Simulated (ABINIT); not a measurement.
# PbSe (Clausthalite): G0W0 in ABINIT against the wavefunction cutoff in GW, part 2 of 2

How does the gap of PbSe (Clausthalite) converge in the wavefunction cutoff in GW?

ABINIT 10.8.3; PBE and many-body steps on it, plane waves. Known limits of the many-body steps: not at the basis limit; model gap, bands may invert with spin-orbit coupling; exchange with frozen shells missing; screening runs away on this mesh; no spin-orbit coupling; coarse k mesh.

So far. Step 2 (Screening, 4×4×4 mesh, 145 bands, screening to 195.9 eV): Local fields lower ε∞ by 9 %. The value itself is an artefact of the mesh, where one narrow direct gap carries too much weight. Step 5 (19.5 Ha): The gap on the mesh goes from 0.30 eV to 0.72 eV, a correction of +0.42 eV.

### 6. Screening, 4×4×4 mesh, 145 bands, screening to 195.9 eV

This step: RPA screening on PBE, plane waves, norm-conserving pseudopotentials.

Contents of run.abi:

```
acell 3*1.0 Angstrom
rprim 
  -0.000000000000 3.060650000000 3.060650000000
  3.060650000000 0.000000000000 3.060650000000
  3.060650000000 3.060650000000 -0.000000000000
ntypat 2
znucl 82 34
natom 2
typat 1 2
xred 
  0.000000000000 0.000000000000 0.000000000000
  0.500000000000 0.500000000000 0.500000000000
pp_dirpath "pseudos"
pseudos "Pb.upf, Se.upf"
ecut 39
ngkpt 4 4 4
nshiftk 1
shiftk 0 0 0
kptopt 1
chksymbreak 0
istwfk *1
occopt 1
irdwfk 1
optdriver 3
nband 145
ecuteps 7.2
inclvkb 2
awtr 1
symchi 1
ecutwfn 29.2
indata_prefix "in"
outdata_prefix "out"
tmpdata_prefix "tmp"
```

The run is started by

```
OMP_NUM_THREADS=1 mpirun -n 8 abinit run.abi > log
```

The log of the run:

```text
.Version 10.8.3 of ABINIT. v10.8.2 released Aug 2026.

 Symmetries : space group Fm -3 m (#225); Bravais cF (face-center cubic)
[... echo of the input left out ...]
== DATASET  1 ==================================================================
-   mpi_nproc: 8, omp_nthreads: 1 (-1 if OMP is not activated)

--- !DatasetInfo
iteration_state: {dtset: 1, }
dimensions: {natom: 2, nkpt: 8, mband: 145, nsppol: 1, nspinor: 1, nspden: 1, mpw: 2936, }
cutoff_energies: {ecut:  29.2, pawecutdg:  -1.0, }
[...]
--------------------------------------------------------------------------------
[... chi0 elements left out ...]
 For q-point:  0.000010 0.000020 0.000030
  dielectric constant = 105.9945
  dielectric constant without local fields = 116.2472

  Average fulfillment of the sum rule on Im[epsilon] for q-point    1 :     86.47  [%]
[... wings left out ...]
  q-point number  2        q = ( 0.250000, 0.000000, 0.000000) [r.l.u.]
--------------------------------------------------------------------------------
[... chi0 elements left out ...]
  Average fulfillment of the sum rule on Im[epsilon] for q-point    2 :    110.19  [%]

 [... 6 further q-points ...]
```

The job ended after 48 s (8 MPI ranks of Intel Xeon Platinum 8259CL at 2.50GHz (Skylake/Cascade Lake), shared host; peak memory 1.7 GiB).

Numbers from this step:

| Item | Value |
| --- | --- |
| ε∞ with local fields, on this mesh, along the program's q direction | 106.0 |
| the same without local fields | 116.2 |
| plasma frequency | 26.86 eV |
| plane waves in the screening matrix | 339 |

### 7. 29.2 Ha

This step: G0W0 on PBE, plane waves, norm-conserving pseudopotentials.

Edit run.abi of step 6 so:

```diff
@@ -23,8 +23,17 @@
 irdwfk 1
-optdriver 3
+optdriver 4
 nband 145
+gwcalctyp 0
+ecutsigx 29.2
+symsigma 1
+nkptgw 2
+kptgw 
+  0.5000000000 0.0000000000 0.0000000000
+  0.0000000000 0.0000000000 0.0000000000
+bdgw 
+  13 18
+  13 18
 ecuteps 7.2
-inclvkb 2
-awtr 1
-symchi 1
+irdscr 1
+ppmodel 1
 ecutwfn 29.2
```

The log of the run:

```text
.Version 10.8.3 of ABINIT. v10.8.2 released Aug 2026.

 Symmetries : space group Fm -3 m (#225); Bravais cF (face-center cubic)
[... echo of the input left out ...]
== DATASET  1 ==================================================================
-   mpi_nproc: 8, omp_nthreads: 1 (-1 if OMP is not activated)

--- !DatasetInfo
iteration_state: {dtset: 1, }
dimensions: {natom: 2, nkpt: 8, mband: 145, nsppol: 1, nspinor: 1, nspden: 1, mpw: 2936, }
cutoff_energies: {ecut:  29.2, pawecutdg:  -1.0, }
[...]
Band     E0 <VxcDFT>   SigX SigC(E0)      Z dSigC/dE  Sig(E)    E-E0       E
[...]
17   8.998 -11.271  -7.663  -4.175   0.786  -0.272 -11.717  -0.446   8.553
       18   8.998 -11.271  -7.663  -4.175   0.786  -0.272 -11.717  -0.446   8.553

== END DATASET(S) ==============================================================
================================================================================

 -outvars: echo values of variables after computation  --------
           etotal      0.0000000000E+00
            nband         145
             nkpt           8
          spgroup         225
 [... the other variables as echoed above ...]

 Calculation completed.
```

Wall time 20 s (8 MPI ranks); peak memory 1.8 GiB; 2.6 min of CPU time.

Numbers from this step:

```yaml
g0w0_gap_on_the_points_computed: 0.7250 eV
starting_gap_on_the_mesh: 0.2973 eV
k_of_the_valence_top: 0.5, 0, 0
k_of_the_conduction_bottom: 0.5, 0, 0
least_direct_g0w0_gap_on_the_computed_points: 0.7250 eV
```

Against the run before, the gap moves by +0.003 eV.

### 8. Screening, 4×4×4 mesh, 145 bands, screening to 195.9 eV

This step: RPA screening on PBE, plane waves, norm-conserving pseudopotentials.

Edit run.abi of step 7 so:

```diff
@@ -23,18 +23,8 @@
 irdwfk 1
-optdriver 4
+optdriver 3
 nband 145
-gwcalctyp 0
-ecutsigx 29.2
-symsigma 1
-nkptgw 2
-kptgw 
-  0.5000000000 0.0000000000 0.0000000000
-  0.0000000000 0.0000000000 0.0000000000
-bdgw 
-  13 18
-  13 18
 ecuteps 7.2
-irdscr 1
-ppmodel 1
-ecutwfn 29.2
+inclvkb 2
+awtr 1
+symchi 1
 indata_prefix "in"
```

The log of the run:

```text
.Version 10.8.3 of ABINIT. v10.8.2 released Aug 2026.

 Symmetries : space group Fm -3 m (#225); Bravais cF (face-center cubic)
[... echo of the input left out ...]
== DATASET  1 ==================================================================
-   mpi_nproc: 8, omp_nthreads: 1 (-1 if OMP is not activated)

--- !DatasetInfo
iteration_state: {dtset: 1, }
dimensions: {natom: 2, nkpt: 8, mband: 145, nsppol: 1, nspinor: 1, nspden: 1, mpw: 4573, }
cutoff_energies: {ecut:  39.0, pawecutdg:  -1.0, }
[...]
--------------------------------------------------------------------------------
[... chi0 elements left out ...]
 For q-point:  0.000010 0.000020 0.000030
  dielectric constant = 106.2329
  dielectric constant without local fields = 116.5129

  Average fulfillment of the sum rule on Im[epsilon] for q-point    1 :     86.50  [%]
[... wings left out ...]
  q-point number  2        q = ( 0.250000, 0.000000, 0.000000) [r.l.u.]
--------------------------------------------------------------------------------
[... chi0 elements left out ...]
  Average fulfillment of the sum rule on Im[epsilon] for q-point    2 :    110.20  [%]

 [... 6 further q-points ...]
```

The job ended after 79 s (8 MPI ranks; peak memory 2.5 GiB; 11 min of CPU time).

Numbers from this step:

```
ε∞ with local fields, on this mesh, along the program's q direction : 106.2
the same without local fields                                       : 116.5
plasma frequency                                                    : 26.86 eV
plane waves in the screening matrix                                 : 339
```

### 9. 39 Ha

This step: G0W0 on PBE, plane waves, norm-conserving pseudopotentials.

Edit run.abi of step 8 so:

```diff
@@ -23,8 +23,17 @@
 irdwfk 1
-optdriver 3
+optdriver 4
 nband 145
+gwcalctyp 0
+ecutsigx 39
+symsigma 1
+nkptgw 2
+kptgw 
+  0.5000000000 0.0000000000 0.0000000000
+  0.0000000000 0.0000000000 0.0000000000
+bdgw 
+  13 18
+  13 18
 ecuteps 7.2
-inclvkb 2
-awtr 1
-symchi 1
+irdscr 1
+ppmodel 1
 indata_prefix "in"
```

The log of the run:

```text
.Version 10.8.3 of ABINIT. v10.8.2 released Aug 2026.

 Symmetries : space group Fm -3 m (#225); Bravais cF (face-center cubic)
[... echo of the input left out ...]
== DATASET  1 ==================================================================
-   mpi_nproc: 8, omp_nthreads: 1 (-1 if OMP is not activated)

--- !DatasetInfo
iteration_state: {dtset: 1, }
dimensions: {natom: 2, nkpt: 8, mband: 145, nsppol: 1, nspinor: 1, nspden: 1, mpw: 4573, }
cutoff_energies: {ecut:  39.0, pawecutdg:  -1.0, }
[...]
Band     E0 <VxcDFT>   SigX SigC(E0)      Z dSigC/dE  Sig(E)    E-E0       E
[...]
17   8.998 -11.271  -7.663  -4.176   0.785  -0.273 -11.717  -0.446   8.553
       18   8.998 -11.271  -7.663  -4.176   0.785  -0.273 -11.717  -0.446   8.553

== END DATASET(S) ==============================================================
================================================================================

 -outvars: echo values of variables after computation  --------
           etotal      0.0000000000E+00
            nband         145
             nkpt           8
          spgroup         225
 [... the other variables as echoed above ...]

 Calculation completed.
```

Elapsed: 21 s, on 8 MPI ranks; peak memory 2.4 GiB; 2.8 min of CPU time.

Numbers from this step:

```
G0W0 gap on the points computed              : 0.7230 eV
starting gap on the mesh                     : 0.2973 eV
k of the valence top                         : 0.5, 0, 0
k of the conduction bottom                   : 0.5, 0, 0
least direct G0W0 gap on the computed points : 0.7230 eV
```

Against the run before, the gap moves by −0.002 eV.

### 10. Side by side

Times are wall times on 8 MPI ranks of Intel Xeon Platinum 8259CL at 2.50GHz (Skylake/Cascade Lake), shared host, good to a factor of about two. A run's time includes the screening step that it read.

| run | mesh | bands | screening cutoff (eV) | DFT gap (eV) | gap on the mesh (eV) | direct (eV) | ε∞ used | time |
| --- | --- | --- | --- | --- | --- | --- | --- | --- |
| 11.7 Ha | 4×4×4 | 145 | 195.9 | 0.297 | 0.661 | 0.661 | 104.24 | 55 s |
| 19.5 Ha | 4×4×4 | 145 | 195.9 | 0.297 | 0.722 | 0.722 | 103.59 | 60 s |
| 29.2 Ha | 4×4×4 | 145 | 195.9 | 0.297 | 0.725 | 0.725 | 105.99 | 68 s |
| 39 Ha | 4×4×4 | 145 | 195.9 | 0.297 | 0.723 | 0.723 | 106.23 | 1.7 min |

### 11. Summary of results

| Item | Value |
| --- | --- |
| 11.7 Ha | 0.661 eV |
| 19.5 Ha | 0.722 eV |
| 29.2 Ha | 0.725 eV |
| 39 Ha | 0.723 eV |
| known limits | not at the basis limit; model gap, bands may invert with spin-orbit coupling; exchange with frozen shells missing; screening runs away on this mesh; no spin-orbit coupling; coarse k mesh |

The setting moved: wavefunction cutoff in GW. From 11.7 Ha to 39 Ha the gap moves by +0.06 eV. It holds to 0.03 eV from 19.5 Ha on. Bands and screening cutoff are coupled, so a series along one setting does not show full convergence. The exchange cutoff follows the wavefunction cutoff here. Bands and cutoff are finite, so the gap is not at the basis limit. The miss can reach some tenths of an eV and take either sign; the mesh is an error of its own. In the G0W0 runs levels were corrected at 2 k points alone, so a gap called «on the mesh» is the least over those, and an edge elsewhere would be missed. The 4×4×4 mesh is coarse for this cell, which bears on the long-range parts of exchange and screening. Where an edge is built on 6p states of lead, bismuth or thallium, scalar-relativistic gaps usually stand too wide, by a few tenths to over one eV. With atoms this heavy and so narrow a gap, spin-orbit coupling can invert the bands. These scalar-relativistic gaps are then model values, not to be set against experiment, and a spin-orbit change taken from DFT can't simply be added. The norm-conserving file of at least one element keeps a d shell over frozen s and p shells of the same row. Exchange with those shells is missing from the self-energy, an error of 0.3 to 0.9 eV in cases checked, whose sign depends on which edge lies on those atoms. For the PBE start: On this mesh the RPA ε∞ passes 90, more than nearly any semiconductor shows; a coarse mesh does this where one point with a narrow direct gap carries much weight. The screening is then too strong, and the G0W0 gap should not be taken as the material's.

[Paths, hosts, dates, memory and timing lines, banners, echoed tables and standing remarks are left out of the program output.]

[Logs are printed without paths, hosts, clocks, repeated set-up lines and the standing remarks that a program may print on its own settings, such as how far it seeks lower states.]

[Runs of the session that timed out or met a known fault of the program may be left out.]

[Hosts, paths, dates, database ids (printed as entryN), source tags and the programs' standing remarks are cut or masked in the printed files.]

[G0W0 gaps are taken among the corrected bands and points alone; a level outside them can change the order at an edge.]

[Where the unnamed code stands beside ABINIT at settings called matched, ABINIT's density can come from a denser mesh and the files from another edition; pairs whose starting gaps differed by over 0.03 eV were left out, so agreement reads better than it is.]
